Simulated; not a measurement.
# EuAs2Rh2: parallel and opposed starts, part 2 of 2

Does EuAs2Rh2 prefer parallel or opposed moments?

Plane-wave spin-polarised DFT; first run at PBE with U = 6 eV on Eu f; each input names its own settings.

So far, largest site moment (μB): step 2 (order 1, typed as ferro +) 6.94; step 3 (order 2, typed as antiferro q=(1/2,1/2,1/2) +−) 6.94.

In doubt: couplings from runs with rigid moments are approximate, which bears on exchange couplings and what follows from them.

**4. Run 3 (antiferro q=(0,1/2,0) +−)**

Level of this step: PBE with U = 6 eV on Eu f; plane-wave spin-polarised DFT, collinear, PAW, self-consistent single point; PAW set soft_1.

A self-consistent run from these starting moments shows which magnetic state they lead to.

The cell is doubled to 10 atoms to hold this order.

This run holds the same structure in another cell (a 12.680 → 6.340 Å, b 11.295 → 12.680 Å, c 4.075 → 6.340 Å, α 90.0 → 142.5°, β 71.3 → 142.5°, γ 27.0 → 54.1°).

input.yaml

```yaml
crystal:
  lattice:
    - [-2.0375, 2.0375, 5.6475]
    - [4.075, -4.075, 11.295]
    - [2.0375, 2.0375, -5.6475]
  atoms:
    - { symbol: Eu, position: [0.0, 0.0, 0.0], spin: 7.0 }
    - { symbol: Eu, position: [0.0, 0.5, 0.0], spin: -7.0 }
    - { symbol: As, position: [0.63255197, 0.316275985, 0.0] }
    - { symbol: As, position: [0.63255197, 0.816275985, 0.0] }
    - { symbol: As, position: [0.36744803, 0.183724015, 0.0] }
    - { symbol: As, position: [0.36744803, 0.683724015, 0.0] }
    - { symbol: Rh, position: [0.75, 0.125, 0.5] }
    - { symbol: Rh, position: [0.75, 0.625, 0.5] }
    - { symbol: Rh, position: [0.25, 0.375, 0.5] }
    - { symbol: Rh, position: [0.25, 0.875, 0.5] }
magnetization:
  spin_polarized: true
kpoints:
  mp_grid: { grid: [10, 5, 10] }
hamiltonian:
  xc: pbe
  hubbard:
    sites: [{ species: Eu, l: f, u_eff: 6.0 }]
    projectors: ortho-atomic
  pseudopotentials: { kind: paw, paw: { folder: soft_1 } }
scf:
  occupations: { method: fermi_dirac, width: 0.05 }
  lower_state_search: "off"
checkpoint:
  write: ground.run
  compress: false
  write_wavefunctions: false
  write_every: 100000
```

On the command line:

```
$ dft run input.yaml --threads 4 --pin off --max-ram 8192MiB --backend cpu --events-out ev --progress --plain --runs-dir out
```

Numbers of over 12 decimals in the logs are rounded to 6 here.

Log:

```text
[...]
Crystal: 10 atoms, lattice volume = 187.561 Å³
Basis set: ecut = 420 eV, 3683 PW (Γ), FFT grids on a1+a3, a2+2a3, a3
Bands: 106, of which v1, the nominal top of the filled ones, is band 81 counted from 1 (80 counted from 0)
Symmetry: 4 space group operations
[...]
k-points: 141 of 500
[...]
Starting moments: Σ|m| = 14 μB on 2 of 10 sites
[...]
Free energy (F): -62577.429840 eV
[...]
Internal energy: -62577.369195 eV  (E = F + TS)
E sigma→0 (E₀):  -62577.399518 eV
Entropy (-TS):   -0.060645 eV (-6.065 meV/atom)
Fermi energy:    15.805541 eV
[...]
Occupation matrices written to <dir>
[key lines of the parts left out:]
SCF converged after 15 iterations
Magnetization: 0.0000 μB (81.0000 up, 81.0000 down)
```

Run time: 74 s. Hardware: 4 threads of Intel Xeon Platinum 8488C (Sapphire Rapids), shared host; peak memory 4 GiB; 4.7 min of CPU time.

Site moment by atom:

```
atom  site moment (μB)
 Eu1              6.92
 Eu2             -6.92
 As3              0.00
 As4              0.00
 As5              0.00
 As6              0.00
 Rh7             -0.01
 Rh8              0.01
 Rh9              0.01
Rh10             -0.01
```

The run ends antiferromagnetic, with moments up to 6.92 μB, 0.965 meV an atom above the first run in free energy.

**5. Start 4: antiferro q=(0,0,1/2) +−**

The cell is doubled to 10 atoms to hold this order.

This run holds the same structure in another cell (b 12.680 → 6.340 Å, c 6.340 → 12.680 Å).

input.yaml, the sections that differ from step 4:

```yaml
crystal:
  lattice:
    - [-2.0375, 2.0375, 5.6475]
    - [2.0375, -2.0375, 5.6475]
    - [4.075, 4.075, -11.295]
  atoms:
    - { symbol: Eu, position: [0.0, 0.0, 0.0], spin: 7.0 }
    - { symbol: Eu, position: [0.0, 0.0, 0.5], spin: -7.0 }
    - { symbol: As, position: [0.63255197, 0.63255197, 0.0] }
    - { symbol: As, position: [0.63255197, 0.63255197, 0.5] }
    - { symbol: As, position: [0.36744803, 0.36744803, 0.0] }
    - { symbol: As, position: [0.36744803, 0.36744803, 0.5] }
    - { symbol: Rh, position: [0.75, 0.25, 0.25] }
    - { symbol: Rh, position: [0.75, 0.25, 0.75] }
    - { symbol: Rh, position: [0.25, 0.75, 0.25] }
    - { symbol: Rh, position: [0.25, 0.75, 0.75] }
kpoints:
  mp_grid: { grid: [10, 10, 5] }
# magnetization, hamiltonian, scf, checkpoint: as in step 4
```

Log:

```text
[...]
Crystal: 10 atoms, lattice volume = 187.561 Å³
Basis set: ecut = 420 eV, 3701 PW (Γ), FFT grids on a1+a2+a3, a2, −a1+a2
Bands: 106, of which v1, the nominal top of the filled ones, is band 81 counted from 1 (80 counted from 0)
Symmetry: 8 space group operations
[...]
k-points: 93 of 500
[...]
Starting moments: Σ|m| = 14 μB on 2 of 10 sites
[...]
Free energy (F): -62577.434171 eV
[...]
Internal energy: -62577.375053 eV  (E = F + TS)
E sigma→0 (E₀):  -62577.404612 eV
Entropy (-TS):   -0.059118 eV (-5.912 meV/atom)
Fermi energy:    15.805298 eV
[...]
Occupation matrices written to <dir>
[key lines of the parts left out:]
SCF converged after 15 iterations
Magnetization: 0.0000 μB (81.0000 up, 81.0000 down)
```

It took 50 s on 4 threads; peak memory 2.9 GiB.

The run ends antiferromagnetic, with moments up to 6.93 μB, 0.532 meV an atom above the first run in free energy.

**6. Energies of the orders**

Lowest of the starts tried; no proof of the ground state. Ranking, by row:

```
                 typed order        final state  order kept  energy over the lowest (meV an atom)  energy (meV a magnetic atom)  largest moment (μB)  net moment (μB a cell)  atoms
antiferro q=(1/2,1/2,1/2) +-  antiferromagnetic         yes                                     0                             0                6.943                       0     10
                     ferro +      ferromagnetic         yes                                   1.3                         6.502                6.937                   7.225      5
    antiferro q=(0,0,1/2) +-  antiferromagnetic         yes                                 1.832                         9.161                6.926                       0     10
    antiferro q=(0,1/2,0) +-  antiferromagnetic         yes                                 2.265                         11.33                6.923                       0     10
```

**7. Check by the couplings**

Couplings from a run on the lowest state (rigid moments), the nearest shells, then any above a tenth of the largest J:

```
 pair  distance (Å)  mean J (meV)  range within the shell (meV)
Eu–Eu          4.08          1.12                             0
Eu–Eu          5.76         0.402                             0
Eu–Eu          6.34        -0.106                             0
Eu–Eu          8.15        0.0883                             0
Eu–Eu          8.57       -0.0695                             0
Eu–Eu          9.11       -0.0465                             0
Eu–Eu         10.33       -0.0480                             0
Eu–Eu         11.29       -0.0430                             0
```

With E = −Σ J e·e over ordered pairs, summed pair by pair out to 11.53 Å, the orders cost (meV a magnetic atom):

```
                 typed order  self-consistent  from the couplings
antiferro q=(1/2,1/2,1/2) +-              0.0                 0.0
                     ferro +              6.5                 4.7
    antiferro q=(0,0,1/2) +-              9.2                10.5
    antiferro q=(0,1/2,0) +-             11.3                 9.5
```

**8. Summary of results**

```
lowest state found                : antiferromagnetic (typed antiferro q=(1/2,1/2,1/2) +−)
largest site moment in that state : 6.94 μB
net moment a cell in that state   : 0 μB
next state                        : ferromagnetic, 6.50 meV a magnetic atom higher
```

**Reading.** Of the runs that finished, the antiferromagnetic state from the start «antiferro q=(1/2,1/2,1/2) +−» lies lowest, with moments up to 6.94 μB, 6.5 meV a magnetic atom below the next, a ferromagnetic state. The moments on Eu change by no more than 1 % between the orders, so they keep their size. The couplings rank the orders otherwise than the self-consistent runs; why was not tested. These are free energies at a smearing of 0.05 eV; extrapolated to zero width the step to the next state is 7.58 meV a magnetic atom.

What this leaves open: Only free energies at a smearing of 0.05 eV are compared; with states at the Fermi level the differences shift at zero width. Only 4 distinct end states were reached, which is no proof of the ground state: further patterns and wavevectors are not in the ranking. The cell is a database entry; whether it is the phase that this substance takes at low temperature was not checked, so the results belong to this structure alone. The program's own search for lower states was off in the run that this rests on. The 4f shell is half filled, so it carries no orbital moment to first order.

[Logs and program files are shortened in this print: banners, set-up blocks, solver, clock and traceback lines can be left out without a mark of their own.]

[Logs are printed without paths, hosts, clocks, repeated set-up lines and the standing remarks that a program may print on its own settings, such as how far it seeks lower states.]

[Hosts, paths, dates, database ids (printed as entryN), source tags and the programs' standing remarks are cut or masked in the printed files.]

[Where a cell is said to come from a database of computed structures, the database is the Materials Project.]
